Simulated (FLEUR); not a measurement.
**Collinear magnetic orders of NiI2 with FLEUR**

A self-consistent run ends on one state, which hangs on the start. Several orders of NiI2 are started in FLEUR and their energies compared.

Method: PBE with U = 6 eV on Ni d; all-electron FLAPW, Dirac cores, scalar-relativistic bands, in FLEUR MaX-R8.1.

Most raw output is cut from this account.

## Step 1: The structure

The structure is trigonal, space group R-3m (No. 166). The conventional cell has a = 3.928 Å, b = 3.928 Å, c = 19.808 Å, α = 90.00°, β = 90.00°, γ = 120.00°. Ni has 6 I at 2.69 Å nearest. Nearest to I lie 3 Ni at 2.69 Å. Farther neighbours and most contacts between anions are not listed.

As a file:

```xyz
3
Lattice="1.9640 1.1339 6.6028 -1.9640 1.1339 6.6028 0.0000 -2.2678 6.6028" Properties=species:S:1:pos:R:3 pbc="T T T"
Ni    0.0000    0.0000    0.0000
I     0.0000    0.0000    5.1594
I     0.0000    0.0000   14.6491
```

The cell comes from a database of computed structures and need not be the stable phase.

## Step 2: Run 1 (ferro +)

The parallel start comes first: it shows whether parallel moments hold. The U counters the self-interaction that shrinks the moments of a localised shell.

inpgen writes inp.xml from crystal.txt; cutoffs, mixing, functional, smearing and local orbitals are then set in the file. The k list default-1 (kpts.xml, not shown) is a Γ-centred 8×8×8 mesh; where the ranks do not divide the number of points, some are split in two of half the weight.

Contents of inp.xml:

```
<?xml version="1.0" encoding="UTF-8" standalone="no"?>
<fleurInput fleurInputVersion="0.39">
   <comment>
      NiI2
   </comment>
   <calculationSetup>
      <cutoffs Kmax="3.6" Gmax="10.8" GmaxXC="10.8" numbands="0"/>
      <scfLoop itmax="120" minDistance="0.0001" maxIterBroyd="15" imix="Anderson" alpha="0.05" precondParam="0.0" spinf="2.0" sdNocoIR="T"/>
      <coreElectrons ctail="T" frcor="F" kcrel="0" coretail_lmax="0"/>
      <xcFunctional name="pbe" relativisticCorrections="F"/>
      <magnetism jspins="2"/>
      <soc l_soc="F" theta="0.0" phi="0.0" spav="F"/>
      <expertModes spex="0" secvar="F"/>
      <geometryOptimization l_f="F" forcealpha="1.0" forcemix="BFGS" epsdisp="0.00001" epsforce="0.00001"/>
      <ldaU l_linMix="F" mixParam="0.05" spinf="1.0"/>
   </calculationSetup>
   <cell>
      <bzIntegration valenceElectrons="52.0" mode="hist" fermiSmearingEnergy="0.00183747">
         <kPointListSelection listName="default-1"/>
         <xi:include xmlns:xi="http://www.w3.org/2001/XInclude" href="kpts.xml"> </xi:include>
      </bzIntegration>
      <xi:include xmlns:xi="http://www.w3.org/2001/XInclude" href="sym.xml"> </xi:include>
      <bulkLattice scale="1.0">
         <bravaisMatrix>
            <row-1>    3.7114222254238851     2.1427906209143002    12.4775460164709919</row-1>
            <row-2>   -3.7114222254238851     2.1427906209143002    12.4775460164709919</row-2>
            <row-3>    0.0000000000000000    -4.2855812418474972    12.4775460164709919</row-3>
         </bravaisMatrix>
      </bulkLattice>
   </cell>
   <atomSpecies>
      <species name="Nickel (Ni2.001" element="Ni" atomicNumber="28">
         <mtSphere radius="2.48" gridPoints="819" logIncrement="0.015"/>
         <atomicCutoffs lmax="10" lnonsphr="8"/>
         <electronConfig flipSpins="F">
            <coreConfig>(1s1/2) (2s1/2) (2p1/2) (2p3/2)</coreConfig>
            <valenceConfig>(3s1/2) (3p1/2) (3p3/2) (4s1/2) (3d3/2) (3d5/2)</valenceConfig>
            <stateOccupation state="(3d3/2)" spinUp="2.0" spinDown="1.2"/>
            <stateOccupation state="(3d5/2)" spinUp="3.0" spinDown="1.8"/>
         </electronConfig>
         <energyParameters s="4" p="4" d="3" f="4"/>
         <ldaU l="2" U="6.0" J="0.0" l_amf="F"/>
         <lo type="SCLO" l="0" n="3" eDeriv="0"/>
         <lo type="SCLO" l="1" n="3" eDeriv="0"/>
      </species>
      <species name="Iodine (I)" element="I" atomicNumber="53">
         <mtSphere radius="2.48" gridPoints="819" logIncrement="0.016"/>
         <atomicCutoffs lmax="10" lnonsphr="8"/>
         <electronConfig flipSpins="F">
            <coreConfig>(1s1/2) (2s1/2) (2p1/2) (2p3/2) (3s1/2) (3p1/2) (3p3/2) (4s1/2) (3d3/2) (3d5/2) (4p1/2) (4p3/2)</coreConfig>
            <valenceConfig>(5s1/2) (4d3/2) (4d5/2) (5p1/2) (5p3/2)</valenceConfig>
            <stateOccupation state="(5p1/2)" spinUp="0.833333" spinDown="0.833333"/>
            <stateOccupation state="(5p3/2)" spinUp="1.666667" spinDown="1.666667"/>
         </electronConfig>
         <energyParameters s="5" p="5" d="5" f="4"/>
         <lo type="SCLO" l="2" n="4" eDeriv="0"/>
      </species>
   </atomSpecies>
   <atomGroups>
      <atomGroup species="Nickel (Ni2.001">
         <relPos label="                   1">.0000000000 .0000000000 .0000000000</relPos>
         <force calculate="T" relaxXYZ="TTT"/>
      </atomGroup>
      <atomGroup species="Iodine (I)">
         <relPos label="                   2">.2604615500 .2604615500 .2604615500</relPos>
         <relPos label="                   3">-.2604615500 -.2604615500 -.2604615500</relPos>
         <force calculate="T" relaxXYZ="TTT"/>
      </atomGroup>
   </atomGroups>
   <output dos="F" band="F" slice="F">
      <bandDOS minEnergy="-.5*Htr" maxEnergy="0.5*Htr" sigma="0.015" storeEVData="T"/>
      <plotting iplot="0" polar="F">
         <plot TwoD="T" vec1="  1.0  0.0  0.0" vec2="  0.0  1.0  0.0" vec3="  0.0  0.0  1.0" zero="  0.0  0.0  0.0" file="plot"/>
      </plotting>
      <moessbauerParams electricFieldGradient="F" isomerShift="F" coreHyperfine="F" valenceHyperfine="F"/>
   </output>
</fleurInput>
```

Contents of crystal.txt:

```
NiI2
&input film=F cartesian=F /
1.96400006176  1.13391596434  6.60283300000
-1.96400006176  1.13391596434  6.60283300000
0.00000000000  -2.26783192869  6.60283300000
1.8897261246
1.0 1.0 1.0

3
28 0.00000000000  0.00000000000  0.00000000000 : 2.001
53 0.26046155000  0.26046155000  0.26046155000
53 0.73953845000  0.73953845000  0.73953845000

&kpt div1=8 div2=8 div3=8 gamma=T /
```

Command:

```console
$ OMP_NUM_THREADS=1 inpgen -f crystal.txt > inpgen.log  # inp.xml is then edited as shown
$ OMP_NUM_THREADS=1 mpirun -n 8 fleur_MPI > fleur.log
```

It took 57 s on 8 MPI ranks of AMD EPYC 9R45, shared host; peak memory 0.65 GiB.

Spin moment in the muffin-tin sphere by atom:

```csv
atom,spin moment in the muffin-tin sphere (μB)
Ni1,1.50
I2,0.17
I3,0.17
```

Numbers from this step:

| Item | Value |
| --- | --- |
| free energy | -428821.4620 eV |
| program's band gap on this mesh (in a metal only a level spacing) | 1.512 eV |
| magnetization | 2 μB |
| final state | ferromagnetic |

After 30 cycles the largest moment stands at 1.50 μB.

## Step 3: Start 2: antiferro q=(0,0,1/2) +-

Reversing part of the moments tests the sign of the couplings between them.

This order needs a doubled cell of 6 atoms. The mesh is halved along the doubled vector, so that both cells sample the same points. The k list default-1 (kpts.xml, not shown) is a Γ-centred 8×8×4 mesh.

Edit inp.xml of step 2 so:

```diff
@@ -17,3 +17,3 @@
    <cell>
-      <bzIntegration valenceElectrons="52.0" mode="hist" fermiSmearingEnergy="0.00183747">
+      <bzIntegration valenceElectrons="104.0" mode="hist" fermiSmearingEnergy="0.00183747">
          <kPointListSelection listName="default-1"/>
@@ -24,5 +24,5 @@
          <bravaisMatrix>
-            <row-1>    3.7114222254238851     2.1427906209143002    12.4775460164709919</row-1>
-            <row-2>   -3.7114222254238851     2.1427906209143002    12.4775460164709919</row-2>
-            <row-3>    0.0000000000000000    -4.2855812418474972    12.4775460164709919</row-3>
+            <row-1>    3.7114221087143999     2.1427906883019334    12.4775460164709919</row-1>
+            <row-2>   -3.7114221087143999     2.1427906883019334    12.4775460164709919</row-2>
+            <row-3>    0.0000000000000000    -8.5711627532077337    24.9550920329419839</row-3>
          </bravaisMatrix>
@@ -39,2 +39,16 @@
             <stateOccupation state="(3d5/2)" spinUp="3.0" spinDown="1.8"/>
+         </electronConfig>
+         <energyParameters s="4" p="4" d="3" f="4"/>
+         <ldaU l="2" U="6.0" J="0.0" l_amf="F"/>
+         <lo type="SCLO" l="0" n="3" eDeriv="0"/>
+         <lo type="SCLO" l="1" n="3" eDeriv="0"/>
+      </species>
+      <species name="Nickel (Ni-2.001" element="Ni" atomicNumber="28">
+         <mtSphere radius="2.48" gridPoints="819" logIncrement="0.015"/>
+         <atomicCutoffs lmax="10" lnonsphr="8"/>
+         <electronConfig flipSpins="F">
+            <coreConfig>(1s1/2) (2s1/2) (2p1/2) (2p3/2)</coreConfig>
+            <valenceConfig>(3s1/2) (3p1/2) (3p3/2) (4s1/2) (3d3/2) (3d5/2)</valenceConfig>
+            <stateOccupation state="(3d3/2)" spinUp="1.2" spinDown="2.0"/>
+            <stateOccupation state="(3d5/2)" spinUp="1.8" spinDown="3.0"/>
          </electronConfig>
@@ -63,5 +77,14 @@
       </atomGroup>
+      <atomGroup species="Nickel (Ni-2.001">
+         <relPos label="                   2">.0000000000 .0000000000 1.000/2.000</relPos>
+         <force calculate="T" relaxXYZ="TTT"/>
+      </atomGroup>
       <atomGroup species="Iodine (I)">
-         <relPos label="                   2">.2604615500 .2604615500 .2604615500</relPos>
-         <relPos label="                   3">-.2604615500 -.2604615500 -.2604615500</relPos>
+         <relPos label="                   3">.2604615500 .2604615500 .1302307750</relPos>
+         <relPos label="                   6">-.2604615500 -.2604615500 -.1302307750</relPos>
+         <force calculate="T" relaxXYZ="TTT"/>
+      </atomGroup>
+      <atomGroup species="Iodine (I)">
+         <relPos label="                   4">.2604615500 .2604615500 -.3697692250</relPos>
+         <relPos label="                   5">-.2604615500 -.2604615500 .3697692250</relPos>
          <force calculate="T" relaxXYZ="TTT"/>
```

Contents of crystal.txt:

```
NiI2
&input film=F cartesian=F /
1.96400000000  1.13391600000  6.60283300000
-1.96400000000  1.13391600000  6.60283300000
0.00000000000  -4.53566400000  13.20566600000
1.8897261246
1.0 1.0 1.0

6
28 0.00000000000  0.00000000000  0.00000000000 : 2.001
28 0.00000000000  0.00000000000  0.50000000000 : -2.001
53 0.26046155000  0.26046155000  0.13023077500
53 0.26046155000  0.26046155000  0.63023077500
53 0.73953845000  0.73953845000  0.36976922500
53 0.73953845000  0.73953845000  0.86976922500

&kpt div1=8 div2=8 div3=4 gamma=T /
```

The job ended after 5 min (8 MPI ranks; peak memory 1.4 GiB).

Spin moment in the muffin-tin sphere by atom:

```
atom  spin moment in the muffin-tin sphere (μB)
 Ni1                                       1.51
 Ni2                                      -1.51
  I3                                       0.06
  I4                                      -0.06
  I5                                      -0.06
  I6                                       0.06
```

This step gave:

| Quantity | Value |
| --- | --- |
| free energy | -857642.9067 eV |
| program's band gap on this mesh (in a metal only a level spacing) | 1.600 eV |
| magnetization | 0 μB |
| final state | antiferromagnetic |

It lies 8.64 meV a seeded atom over the first start, and its largest moment is 1.51 μB against 1.50 μB.

## Step 4: Order 3, typed as no spin polarisation

A spinless run shows what the cell costs with no moments; under a U that can hold a penalty on part-filled orbitals beside the lost exchange.

The k list default-1 (kpts.xml, not shown) is a Γ-centred 8×8×8 mesh.

Contents of inp.xml:

```
<?xml version="1.0" encoding="UTF-8" standalone="no"?>
<fleurInput fleurInputVersion="0.39">
   <comment>
      NiI2
   </comment>
   <calculationSetup>
      <cutoffs Kmax="3.6" Gmax="10.8" GmaxXC="10.8" numbands="0"/>
      <scfLoop itmax="120" minDistance="0.0001" maxIterBroyd="15" imix="Anderson" alpha="0.05" precondParam="0.0" spinf="2.0" sdNocoIR="T"/>
      <coreElectrons ctail="T" frcor="F" kcrel="0" coretail_lmax="0"/>
      <xcFunctional name="pbe" relativisticCorrections="F"/>
      <magnetism jspins="1"/>
      <soc l_soc="F" theta="0.0" phi="0.0" spav="F"/>
      <expertModes spex="0" secvar="F"/>
      <geometryOptimization l_f="F" forcealpha="1.0" forcemix="BFGS" epsdisp="0.00001" epsforce="0.00001"/>
      <ldaU l_linMix="F" mixParam="0.05" spinf="1.0"/>
   </calculationSetup>
   <cell>
      <bzIntegration valenceElectrons="52.0" mode="hist" fermiSmearingEnergy="0.00183747">
         <kPointListSelection listName="default-1"/>
         <xi:include xmlns:xi="http://www.w3.org/2001/XInclude" href="kpts.xml"> </xi:include>
      </bzIntegration>
      <xi:include xmlns:xi="http://www.w3.org/2001/XInclude" href="sym.xml"> </xi:include>
      <bulkLattice scale="1.0">
         <bravaisMatrix>
            <row-1>    3.7114222254238851     2.1427906209143002    12.4775460164709919</row-1>
            <row-2>   -3.7114222254238851     2.1427906209143002    12.4775460164709919</row-2>
            <row-3>    0.0000000000000000    -4.2855812418474972    12.4775460164709919</row-3>
         </bravaisMatrix>
      </bulkLattice>
   </cell>
   <atomSpecies>
      <species name="Nickel (Ni)" element="Ni" atomicNumber="28">
         <mtSphere radius="2.48" gridPoints="819" logIncrement="0.015"/>
         <atomicCutoffs lmax="10" lnonsphr="8"/>
         <electronConfig flipSpins="F">
            <coreConfig>(1s1/2) (2s1/2) (2p1/2) (2p3/2)</coreConfig>
            <valenceConfig>(3s1/2) (3p1/2) (3p3/2) (4s1/2) (3d3/2) (3d5/2)</valenceConfig>
            <stateOccupation state="(3d3/2)" spinUp="1.600000" spinDown="1.600000"/>
            <stateOccupation state="(3d5/2)" spinUp="2.400000" spinDown="2.400000"/>
         </electronConfig>
         <energyParameters s="4" p="4" d="3" f="4"/>
         <ldaU l="2" U="6.0" J="0.0" l_amf="F"/>
         <lo type="SCLO" l="0" n="3" eDeriv="0"/>
         <lo type="SCLO" l="1" n="3" eDeriv="0"/>
      </species>
      <species name="Iodine (I)" element="I" atomicNumber="53">
         <mtSphere radius="2.48" gridPoints="819" logIncrement="0.016"/>
         <atomicCutoffs lmax="10" lnonsphr="8"/>
         <electronConfig flipSpins="F">
            <coreConfig>(1s1/2) (2s1/2) (2p1/2) (2p3/2) (3s1/2) (3p1/2) (3p3/2) (4s1/2) (3d3/2) (3d5/2) (4p1/2) (4p3/2)</coreConfig>
            <valenceConfig>(5s1/2) (4d3/2) (4d5/2) (5p1/2) (5p3/2)</valenceConfig>
            <stateOccupation state="(5p1/2)" spinUp="0.833333" spinDown="0.833333"/>
            <stateOccupation state="(5p3/2)" spinUp="1.666667" spinDown="1.666667"/>
         </electronConfig>
         <energyParameters s="5" p="5" d="5" f="4"/>
         <lo type="SCLO" l="2" n="4" eDeriv="0"/>
      </species>
   </atomSpecies>
   <atomGroups>
      <atomGroup species="Nickel (Ni)">
         <relPos label="                   1">.0000000000 .0000000000 .0000000000</relPos>
         <force calculate="T" relaxXYZ="TTT"/>
      </atomGroup>
      <atomGroup species="Iodine (I)">
         <relPos label="                   2">.2604615500 .2604615500 .2604615500</relPos>
         <relPos label="                   3">-.2604615500 -.2604615500 -.2604615500</relPos>
         <force calculate="T" relaxXYZ="TTT"/>
      </atomGroup>
   </atomGroups>
   <output dos="F" band="F" slice="F">
      <bandDOS minEnergy="-.5*Htr" maxEnergy="0.5*Htr" sigma="0.015" storeEVData="T"/>
      <plotting iplot="0" polar="F">
         <plot TwoD="T" vec1="  1.0  0.0  0.0" vec2="  0.0  1.0  0.0" vec3="  0.0  0.0  1.0" zero="  0.0  0.0  0.0" file="plot"/>
      </plotting>
      <moessbauerParams electricFieldGradient="F" isomerShift="F" coreHyperfine="F" valenceHyperfine="F"/>
   </output>
</fleurInput>
```

Contents of crystal.txt:

```
NiI2
&input film=F cartesian=F /
1.96400006176  1.13391596434  6.60283300000
-1.96400006176  1.13391596434  6.60283300000
0.00000000000  -2.26783192869  6.60283300000
1.8897261246
1.0 1.0 1.0

3
28 0.00000000000  0.00000000000  0.00000000000
53 0.26046155000  0.26046155000  0.26046155000
53 0.73953845000  0.73953845000  0.73953845000

&kpt div1=8 div2=8 div3=8 gamma=T /
```

The job ended after 22 s (8 MPI ranks; peak memory 0.55 GiB).

Read from the output:

- free energy: -428819.9637 eV
- program's band gap on this mesh (in a metal only a level spacing): 0.002708 eV
- final state: non-magnetic (no spin polarisation)

It lies 1498 meV a seeded atom over the first start.

## Step 5: Energies of the orders

Free energies are divided by the number of seeded atoms, so that cells of unlike size compare. Wavevectors q in the names are fractions of the primitive cell's reciprocal vectors.

Orders:

```
                   start        final state  typed order kept  energy over the lowest (meV a seeded atom)  largest sphere moment (μB)  net moment (μB a primitive cell)  mesh matched  CPU time (s)
                 ferro +      ferromagnetic               yes                                           0                       1.504                                 2           yes         456.3
antiferro q=(0,0,1/2) +-  antiferromagnetic               yes                                       8.637                        1.51                                 0           yes          2382
    no spin polarisation       non-magnetic                 -                                        1498                           0                                 0           yes         174.6
```

## Step 6: Summary of results

* lowest state found: ferromagnetic (typed ferro +)
* largest site spin moment: 1.50 μB
* next finished state: antiferromagnetic, 8.64 meV a seeded atom higher
* spinless run over the lowest (under a U no clean measure of the moments): 1498 meV a seeded atom

The lowest state found is ferromagnetic, reached from the start ferro +, with moments up to 1.50 μB. The next finished state costs 8.6 meV a seeded atom. Under a U a spinless run can be left with part-filled orbitals, which the U penalises, or fall into a low-spin state, so its energy is no clean measure of what the moments gain. This is the lowest of 3 finished starts, no proof of the ground state.

[Logs and program files are shortened in this print: banners, set-up blocks, solver, clock and traceback lines can be left out without a mark of their own.]

[Logs are printed without paths, hosts, clocks, repeated set-up lines and the standing remarks that a program may print on its own settings, such as how far it seeks lower states.]

[Hosts, paths, dates, database ids (printed as entryN), source tags and the programs' standing remarks are cut or masked in the printed files.]

[Where a cell is said to come from a database of computed structures, the database is the Materials Project.]
